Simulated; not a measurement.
## BaThO3 (Pm-3m): how G0W0 depends on its starting point

How much of the starting functional survives in the G0W0 gap of BaThO3 (Pm-3m)?

Main program and level: unnamed code; G0W0 on several functionals, plane waves, PAW.

The database entry behind the starting cell is an old determination (1934), so it need not match the best structure at ambient conditions.

In doubt: masses and optical values from hybrid runs of this build are listed as unsure (steps 3, 4), which bears on the screening that GW takes from such a start.

**1. The structure**

It takes space group Pm-3m (No. 221, cubic). The conventional cell has a = 4.480 Å, b = 4.480 Å, c = 4.480 Å, α = 90.00°, β = 90.00°, γ = 90.00°. Nearest to Ba lie 12 O at 3.17 Å. Nearest to Th lie 6 O at 2.24 Å. Nearest to O lie 2 Th at 2.24 Å and 4 Ba at 3.17 Å. Farther neighbours and most contacts between anions are not listed.

The cell and positions come from the Crystallography Open Database and are kept as given unless a step says otherwise. Spin-orbit coupling is left out unless a step names it.

**2. G0W0 on LDA**

Now the one-shot GW correction: screening in the RPA, then the self-energy of the levels asked for. This step takes hard PAW files.

This step: G0W0 on LDA, plane waves, PAW.

Input file input.yaml:

```yaml
crystal:
  lattice:
    - [4.48, 0.0, 0.0]
    - [0.0, 4.48, 0.0]
    - [0.0, 0.0, 4.48]
  atoms:
    - { symbol: Ba, position: [0.0, 0.0, 0.0] }
    - { symbol: Th, position: [0.5, 0.5, 0.5] }
    - { symbol: O, position: [0.5, 0.5, 0.0] }
    - { symbol: O, position: [0.0, 0.5, 0.5] }
    - { symbol: O, position: [0.5, 0.0, 0.5] }
kpoints:
  mp_grid: { grid: [6, 6, 6] }
hamiltonian:
  xc: lda
  pseudopotentials: { kind: paw, source: dft }
scf:
  occupations: { method: fixed }
gw:
  n_empty_bands: 621
  ecut_chi: 210.0
  qp_bands: [v2, c2]
  qp_kpoints: band_edges
  screening: { model: contour_deformation }
```

Run with:

```console
$ dft run input.yaml --threads 16 --pin off --max-ram 82944MiB --backend cuda --events-out ev --progress --plain --runs-dir out --devices 1 --max-vram 78GiB
```

Numbers of over 12 decimals in the logs are rounded to 6 here.

The log of the run:

```text
GPUs: using 1 of 1 available (devices: 1).
Engine: dft, aarch64-unknown-linux-gnu
Pseudopotentials: kind: paw
Pseudopotential: Ba, paw, valence charge 10, recommended cutoff 300 eV (normal), Ba.paw
Pseudopotential: Th, paw, valence charge 12, recommended cutoff 330 eV (normal), Th.paw
Pseudopotential: O, paw, valence charge 6, recommended cutoff 930 eV (normal), O.paw
Functional definition: SPW92
  exchange = slater_x
  correlation = pw_c
[...]
Crystal: 5 atoms, lattice volume = 89.915 Å³
Basis set: ecut = 930 eV, 5743 PW (Γ)
Bands: 25, of which v1, the nominal top of the filled ones, is band 20 counted from 1 (19 counted from 0)
Symmetry: 48 space group operations
Space group: Pm-3m (ITA 221), of the structure as read, at distance tolerance 4.5e-5 Å
k-points: 20 of 216
Non-local potential: Ba, projectors of the file, l = 0: 3, l = 1: 2, l = 2: 2, l = 3: 2
Non-local potential: Th, projectors of the file, l = 0: 2, l = 1: 2, l = 2: 2, l = 3: 3
Non-local potential: O, projectors of the file, l = 0: 2, l = 1: 2, l = 2: 1
PAW form: soft (Blöchl's): semilocal exchange-correlation on the pseudo side does not see the compensation charge
PAW frozen core: Ba, regenerated for the run's functional, and the local potential with it (the file was generated under x = pbe(κ = 0.804, μ = 0.219515), c = pbe(β = 0.066725))
PAW frozen core: Th, regenerated for the run's functional, and the local potential with it (the file was generated under x = pbe(κ = 0.804, μ = 0.219515), c = pbe(β = 0.066725))
PAW frozen core: O, regenerated for the run's functional, and the local potential with it (the file was generated under x = pbe(κ = 0.804, μ = 0.219515), c = pbe(β = 0.066725))
PAW one-centre angular grid: Ba, 194 points (default); XC on 64 Gauss nodes
PAW one-centre angular grid: Th, 590 points (default); XC on 64 Gauss nodes
PAW one-centre angular grid: O, 110 points (default); XC on 64 Gauss nodes
Initial density: superposition of atomic densities (chi_scale 0.1, normalization cell, long waves kept (reshape's long-wave potential 0.00 eV rms))
Initial wavefunctions: pseudopotential atomic-orbital guess
[...]
Functional: x = slater, c = lda
SCF iter   1: F=—  HF=-20384.679835 eV  |F-HF|=—  |Δ(HF+E_count)|=         —  Δρ=7.97e-2  dr2=5.52e0  ethr=3.10e-3  ⟨swp⟩=9.1  Hψ=5125  notcnv=0  defer=47
preconditioner: auto → Resta (q_TF=auto, 2.384 Å⁻¹)  ε∞=4.6  [insulator: Δε(μ)=3.440 eV  Ē_g=12.376 eV  n_scr=18 (ndim 8)  ℏωp=23.5 eV  f_vac=0.002  ε∞_Penn≈4.6]
SCF iter   2: F=—  HF=-20383.588912 eV  |F-HF|=—  |Δ(HF+E_count)|=    1.09e0  Δρ=3.79e-2  dr2=1.13e0  ethr=3.10e-3  ⟨swp⟩=5.8  Hψ=2084  notcnv=0  defer=43
SCF iter   3: F=—  HF=-20383.315957 eV  |F-HF|=—  |Δ(HF+E_count)|=   2.73e-1  Δρ=1.94e-2  dr2=2.69e-1  ethr=2.82e-3  ⟨swp⟩=3.9  Hψ=1033  notcnv=0  defer=37
SCF iter   4: F=—  HF=-20383.235151 eV  |F-HF|=—  |Δ(HF+E_count)|=   8.08e-2  Δρ=3.77e-3  dr2=1.33e-2  ethr=6.72e-4  ⟨swp⟩=4.5  Hψ=1095  notcnv=0  defer=50
SCF iter   5: F=—  HF=-20383.236279 eV  |F-HF|=—  |Δ(HF+E_count)|=   1.13e-3  Δρ=1.22e-3  dr2=1.28e-3  ethr=3.33e-5  ⟨swp⟩=5.2  Hψ=1162  notcnv=0  defer=59
SCF iter   6: F=—  HF=-20383.236053 eV  |F-HF|=—  |Δ(HF+E_count)|=   2.26e-4  Δρ=1.64e-4  dr2=2.30e-5  ethr=3.20e-6  ⟨swp⟩=3.6  Hψ=1161  notcnv=0  defer=57
SCF iter   7: F=—  HF=-20383.236064 eV  |F-HF|=—  |Δ(HF+E_count)|=   1.16e-5  Δρ=7.18e-5  dr2=6.36e-6  ethr=5.76e-8  ⟨swp⟩=1.2  Hψ=518  notcnv=0  defer=52
SCF iter   8: F=—  HF=-20383.236063 eV  |F-HF|=—  |Δ(HF+E_count)|=   1.17e-6  Δρ=1.48e-5  dr2=3.50e-7  ethr=1.59e-8  ⟨swp⟩=2.1  Hψ=721  notcnv=0  defer=53
SCF iter   9: F=-20383.236063 eV  HF=-20383.236063 eV  |F-HF|=8.42e-9  |Δ(HF+E_count)|=   9.53e-8  Δρ=3.22e-6  dr2=1.29e-8  ethr=2.50e-10  ⟨swp⟩=14.8  Hψ=3802  notcnv=0
SCF 1 converged in 9 iterations: F = -20383.236063 eV  dr2 = 1.29e-8
  greatest PAW one-centre occupation: 0.973 electrons in one spin orbital (limit 2), on the Th atom at site 1 (counted from 0), in its partial waves of l = 0
[...]
NSCF: frozen V_eff on 20 k-points, pencils in batches of 32, up to order 100
[...]
SCF converged after 9 iterations
[...]
conduction bottom: of the k-points left out ik 18 came nearest to being solved in a further pass, in band 21 (counted from 1, as in the quasiparticle table): it holds the edge there only if its correction is more favourable than any solved in that band by at least 1.099 eV; those differ by 0.747 eV
    ik  band        ε_KS         Σx   Σc(E_QP)       V_xc       Z   E_QP_lin       E_QP  E_QP is
     0    19     10.0212   -26.8447     3.5024   -22.7007  0.7655     9.3751     9.3796  root
     0    20     10.0212   -26.8447     3.5024   -22.7007  0.7655     9.3751     9.3796  root
     0    21     12.8837    -5.6686    -4.1637   -10.6821  0.8348    13.7399    13.7334  root
     0    22     12.8837    -5.6686    -4.1637   -10.6821  0.8348    13.7399    13.7334  root
     1    19      9.9557   -26.7984     3.5021   -22.6671  0.7651     9.3221     9.3265  root
     1    20      9.9557   -26.7984     3.5021   -22.6671  0.7651     9.3221     9.3265  root
     1    21     13.2103    -6.0401    -4.1949   -11.1124  0.8316    14.0948    14.0877  root
     1    22     13.2300    -6.3976    -4.1573   -11.4385  0.8281    14.1208    14.1136  root
     2    19      9.8464   -26.7860     3.5142   -22.6666  0.7643     9.2371     9.2412  root
     2    20      9.8464   -26.7860     3.5142   -22.6666  0.7643     9.2371     9.2412  root
     2    21     13.8575    -7.6504    -4.8135   -13.5498  0.8212    14.9553    14.9433  root
     2    22     13.9067    -7.0608    -4.2617   -12.2637  0.8219    14.8566    14.8479  root
     3    19      9.8002   -26.8007     3.5228   -22.6843  0.7638     9.2026     9.2065  root
     3    20      9.8002   -26.8007     3.5228   -22.6843  0.7638     9.2026     9.2065  root
     3    21     14.2469    -9.0074    -5.5209   -16.1251  0.8076    15.8764    15.8437  root
     3    22     14.3026    -7.8522    -4.3129   -13.1480  0.8144    15.2955    15.2854  root
     4    19      9.2331   -26.2752     3.7313   -21.8238  0.7601     8.5065     8.5130  root
     4    20      9.8929   -26.7520     3.5004   -22.6357  0.7648     9.2729     9.2771  root
     4    21     13.3671    -6.2478    -4.2892   -11.4360  0.8295    14.2738    14.2662  root
     4    22     13.5849    -6.1933    -4.2762   -11.3819  0.8280    14.5055    14.4974  root
     5    19      9.0975   -26.2207     3.7713   -21.7285  0.7584     8.3699     8.3766  root
     5    20      9.7917   -26.7488     3.5122   -22.6456  0.7638     9.1968     9.2007  root
     5    21     13.9629    -7.1017    -4.4053   -12.4957  0.8205    14.9616    14.9516  root
     5    22     14.1770    -8.6092    -4.8895   -14.6837  0.8133    15.3772    15.3620  root
[...]
15    19      8.7932   -24.6854     3.9662   -19.9394  0.7436     8.0053     8.0134  root
    15    20      8.9023   -26.4203     3.8440   -21.9165  0.7551     8.2367     8.2425  root
    15    21     14.3099    -8.0357    -4.3427   -13.3755  0.8184    15.3173    15.3071  root
    15    22     14.8423   -10.0760    -4.8406   -16.2310  0.8024    16.1770    16.1565  root
    19    19      8.8261   -24.7924     3.9668   -20.0538  0.7435     8.0465     8.0544  root
    19    20      8.8261   -24.7924     3.9668   -20.0538  0.7435     8.0465     8.0544  root
    19    21     13.7682    -8.0705    -4.6661   -13.9524  0.8234    14.9989    14.9840  root
    19    22     13.7682    -8.0705    -4.6661   -13.9524  0.8234    14.9989    14.9840  root
```

It took 26 s on 1 × NVIDIA GB200 (shared by 2 runs) with 16 threads of Arm Neoverse V2, shared host; peak memory 3.9 GiB.

This step gave:

| Property | Result |
| --- | --- |
| bands summed | 641 |
| RPA ε∞ on this mesh (eigenvalues) | 4.235, 4.235, 4.235 |
| plane waves in the screening matrix | 619 |
| q-points in the mesh | 216 |
| G0W0 gap on the mesh | 4.354 eV |
| k of the valence top | 0, 0, 0 |
| k of the conduction bottom | 0, 0, 0 |
| starting gap on the mesh | 2.862 eV |
| Z at the valence top | 0.7655 |
| Z at the conduction bottom | 0.8348 |
| least direct G0W0 gap on the computed points | 4.354 eV |

The gap on the mesh goes from 2.86 eV to 4.35 eV, a correction of +1.49 eV. Between the two edge states, bare exchange in place of the xc potential would open the gap by 9.16 eV, and correlation takes back 7.67 eV.

**3. G0W0 on HSE06**

The same correction from a different start measures what one shot leaves open.

This step: G0W0 on HSE06, plane waves, PAW.

Changes to input.yaml since step 2:

```diff
@@ -14,3 +14,3 @@
 hamiltonian:
-  xc: lda
+  xc: hse06
   pseudopotentials: { kind: paw, source: dft }
```

The log of the run:

```text
GPUs: using 1 of 1 available (devices: 1).
[...]
davidson cushion auto → on  (no smearing: the cushion is to keep the highest requested band from converging to the state above it; pin scf.eigensolver.cushion to override)
[...]
Crystal: 5 atoms, lattice volume = 89.915 Å³
Basis set: ecut = 930 eV, 5743 PW (Γ)
Bands: 25, of which v1, the nominal top of the filled ones, is band 20 counted from 1 (19 counted from 0)
Symmetry: 48 space group operations
[...]
k-points: 20 of 216
[...]
SCF iter   1: F=—  HF=-20955.702997 eV  |F-HF|=—  |Δ(HF+E_count)|=         —  Δρ=6.86e-2  dr2=4.02e0  ethr=1.00e-1  ⟨swp⟩=7.8  Hψ=1931  notcnv=0
[...]
SCF iter   2: F=—  HF=-20955.127391 eV  |F-HF|=—  |Δ(HF+E_count)|=   5.76e-1  Δρ=4.42e-2  dr2=1.58e0  ethr=1.00e-2  ⟨swp⟩=6.7  Hψ=1707  notcnv=0  defer=30
[...]
SCF iter   5: F=—  HF=-20954.832422 eV  |F-HF|=—  |Δ(HF+E_count)|=   7.53e-3  Δρ=1.52e-3  dr2=1.46e-3  ethr=3.03e-6  ⟨swp⟩=6.5  Hψ=3442  notcnv=0  defer=4
eigensolver tolerance schedule calibrated: the retry pair's looser diagonalisation under-reported the residual by θ = 0.17 (0.12/decade); ethr = c·dr2/N_el runs at the constant in force after the calibration composes with the one it found (an armed cap, an earlier calibration), c = 6.9e-2
SCF iter   6: F=-20954.832931 eV  HF=-20954.832968 eV  |F-HF|=3.71e-5  |Δ(HF+E_count)|=   5.46e-4  Δρ=4.28e-4  dr2=1.20e-4  ethr=2.53e-6  ⟨swp⟩=6.0  Hψ=1621  notcnv=0  defer=3
SCF 1 stopped early in 6 iterations: F = -20954.832931 eV  dr2 = 1.20e-4
[...]
hybrid outer 1: dexx = +2.931e-2 eV, tail = 1.12e-4 eV
[...]
SCF 3 converged in 6 iterations: F = -20960.271485 eV  dr2 = 4.17e-8
hybrid outer 2: dexx = +9.770e-7 eV, tail = 1.11e-7 eV, Δε = 4.65e-3 eV (about 2.74e-4 eV left of the loop's levels)
[...]
0    19      9.4157   -26.9269     3.2229   -23.4752  0.7992     9.1866     9.1870  root
     0    20      9.4157   -26.9269     3.2229   -23.4752  0.7992     9.1866     9.1870  root
     0    21     13.7845    -5.5244    -3.8221    -9.6860  0.8602    14.1246    14.1239  root
     0    22     13.7845    -5.5244    -3.8221    -9.6860  0.8602    14.1246    14.1239  root
     1    19      9.3483   -26.9046     3.2308   -23.4545  0.7989     9.1288     9.1291  root
     1    20      9.3483   -26.9046     3.2308   -23.4545  0.7989     9.1288     9.1291  root
     1    21     14.1310    -5.7688    -3.8587    -9.9860  0.8580    14.4904    14.4896  root
     1    22     14.1378    -6.1151    -3.8231   -10.3192  0.8555    14.5198    14.5189  root
[...]
19    19      8.2524   -24.8827     3.6229   -20.9684  0.7801     7.9602     7.9609  root
    19    20      8.2524   -24.8827     3.6229   -20.9684  0.7801     7.9602     7.9609  root
    19    21     14.7609    -7.5308    -4.1877   -12.2922  0.8517    15.3367    15.3345  root
    19    22     14.7609    -7.5308    -4.1877   -12.2922  0.8517    15.3367    15.3345  root
```

Wall time 95 s (1 × NVIDIA GB200 (shared by 2 runs) with 16 threads); peak memory 5 GiB.

Numbers from this step:

```yaml
bands_summed: 641
rpa_eps_infinity_on_this_mesh_eigenvalues: 3.398, 3.398, 3.398
plane_waves_in_the_screening_matrix: 619
q_points_in_the_mesh: 216
g0w0_gap_on_the_mesh: 4.937 eV
k_of_the_valence_top: 0, 0, 0
k_of_the_conduction_bottom: 0, 0, 0
starting_gap_on_the_mesh: 4.369 eV
z_at_the_valence_top: 0.7992
z_at_the_conduction_bottom: 0.8602
least_direct_g0w0_gap_on_the_computed_points: 4.937 eV
```

Against the run with 6×6×6 mesh, 621 empty bands, screening to 210 eV, hard PAW files on LDA, the gap moves by +0.58 eV, while the start moved by +1.51 eV.

**4. G0W0 on PBE0**

This step: G0W0 on PBE0, plane waves, PAW.

Changes to input.yaml since step 3:

```diff
@@ -14,3 +14,3 @@
 hamiltonian:
-  xc: hse06
+  xc: pbe0
   pseudopotentials: { kind: paw, source: dft }
```

The log of the run:

```text
GPUs: using 1 of 1 available (devices: 1).
[...]
Crystal: 5 atoms, lattice volume = 89.915 Å³
Basis set: ecut = 930 eV, 5743 PW (Γ)
Bands: 25, of which v1, the nominal top of the filled ones, is band 20 counted from 1 (19 counted from 0)
Symmetry: 48 space group operations
[...]
k-points: 20 of 216
[...]
1    20      8.9602   -26.9181     3.1190   -23.8468  0.8086     9.0079     9.0080  root
     1    21     14.4797    -5.7594    -3.7563    -9.6228  0.8658    14.5870    14.5869  root
     1    22     14.4900    -6.0925    -3.7227    -9.9414  0.8635    14.6162    14.6161  root
[...]
19    19      7.8638   -24.8820     3.4834   -21.3651  0.7913     7.8302     7.8302  root
    19    20      7.8638   -24.8820     3.4834   -21.3651  0.7913     7.8302     7.8302  root
    19    21     15.1199    -7.5048    -4.0745   -11.8958  0.8599    15.4369    15.4364  root
    19    22     15.1199    -7.5048    -4.0745   -11.8958  0.8599    15.4369    15.4364  root
```

Wall time 93 s (1 × NVIDIA GB200 (shared by 2 runs) with 16 threads); peak memory 4.7 GiB.

This step gave:

| Property | Result |
| --- | --- |
| bands summed | 641 |
| RPA ε∞ on this mesh (eigenvalues) | 3.238, 3.238, 3.238 |
| plane waves in the screening matrix | 619 |
| G0W0 gap on the mesh | 5.153 eV |
| k of the valence top | 0, 0, 0 |
| k of the conduction bottom | 0, 0, 0 |
| starting gap on the mesh | 5.103 eV |
| least direct G0W0 gap on the computed points | 5.153 eV |

Against the run with 6×6×6 mesh, 621 empty bands, screening to 210 eV, hard PAW files on HSE06, the gap moves by +0.22 eV, while the start moved by +0.73 eV.

**5. The starts together**

All on the 6×6×6 mesh with 621 empty bands and screening to 210 eV. Times are wall times on 1 × NVIDIA GB200 (shared by 2 runs) with 16 threads of Arm Neoverse V2, shared host, good to a factor of about two.

| start | starting gap (eV) | shift (eV) | G0W0 gap (eV) | RPA ε∞ (harmonic mean) | Z (valence, conduction) | time |
| --- | --- | --- | --- | --- | --- | --- |
| LDA | 2.86 | +1.49 | 4.35 | 4.24 | 0.77, 0.83 | 26 s |
| HSE06 | 4.37 | +0.57 | 4.94 | 3.40 | 0.80, 0.86 | 95 s |
| PBE0 | 5.10 | +0.05 | 5.15 | 3.24 | 0.81, 0.87 | 93 s |

The parts of the quasiparticle energy at the two band edges (eV; QP = start + Σx + Σc − Vxc):

| run | edge | start | Σx | Σc | Vxc | Z | QP |
| --- | --- | --- | --- | --- | --- | --- | --- |
| LDA | valence top | 10.02 | -26.84 | 3.50 | -22.70 | 0.77 | 9.38 |
| LDA | conduction bottom | 12.88 | -5.67 | -4.16 | -10.68 | 0.83 | 13.73 |
| HSE06 | valence top | 9.42 | -26.93 | 3.22 | -23.48 | 0.80 | 9.19 |
| HSE06 | conduction bottom | 13.78 | -5.52 | -3.82 | -9.69 | 0.86 | 14.12 |
| PBE0 | valence top | 9.03 | -26.94 | 3.11 | -23.87 | 0.81 | 9.07 |
| PBE0 | conduction bottom | 14.13 | -5.51 | -3.72 | -9.32 | 0.87 | 14.22 |

For a hybrid start, Vxc holds its share of exact exchange.

**6. Outcome**

| Item | Value |
| --- | --- |
| G0W0@LDA | 4.35 eV (start 2.86 eV) |
| G0W0@HSE06 | 4.94 eV (start 4.37 eV) |
| G0W0@PBE0 | 5.15 eV (start 5.10 eV) |
| known limits | not at the basis limit; f levels unsure; no spin-orbit coupling |

The starting gaps span 2.24 eV and the G0W0 gaps 0.80 eV. Between LDA and PBE0, 0.80 eV of the 2.24 eV survives, 36 %. PBE0 screens less than LDA (ε∞ 3.24 against 4.24). Of the 0.80 eV by which its G0W0 gap is higher, the correlation part gives +0.83 eV, and exchange with the one-particle terms, which follow the orbitals, −0.03 eV. The smallest correction, +0.05 eV, is on PBE0, the start nearest to reproducing itself. Bands and cutoff are finite, so the gap is not at the basis limit. The miss can reach some tenths of an eV and take either sign; the mesh is an error of its own. This is the ideal cubic cell; many perovskites, halides above all, are cubic only on average, and local tilts or off-centring can widen the gap. The compound holds f electrons or empty f levels, where one-shot G0W0 is unsure. The many-body steps are scalar-relativistic: spin-orbit coupling is not in them.

[Paths, hosts, dates, memory and timing lines, banners, echoed tables and standing remarks are left out of the program output.]

[Logs are printed without paths, hosts, clocks, repeated set-up lines and the standing remarks that a program may print on its own settings, such as how far it seeks lower states.]

[Runs of the session that timed out or met a known fault of the program may be left out.]

[Cells called generated may have been cut or substituted from an entry of the Crystallography Open Database or the Materials Project.]

[Hosts, paths, dates, database ids (printed as entryN), source tags and the programs' standing remarks are cut or masked in the printed files.]
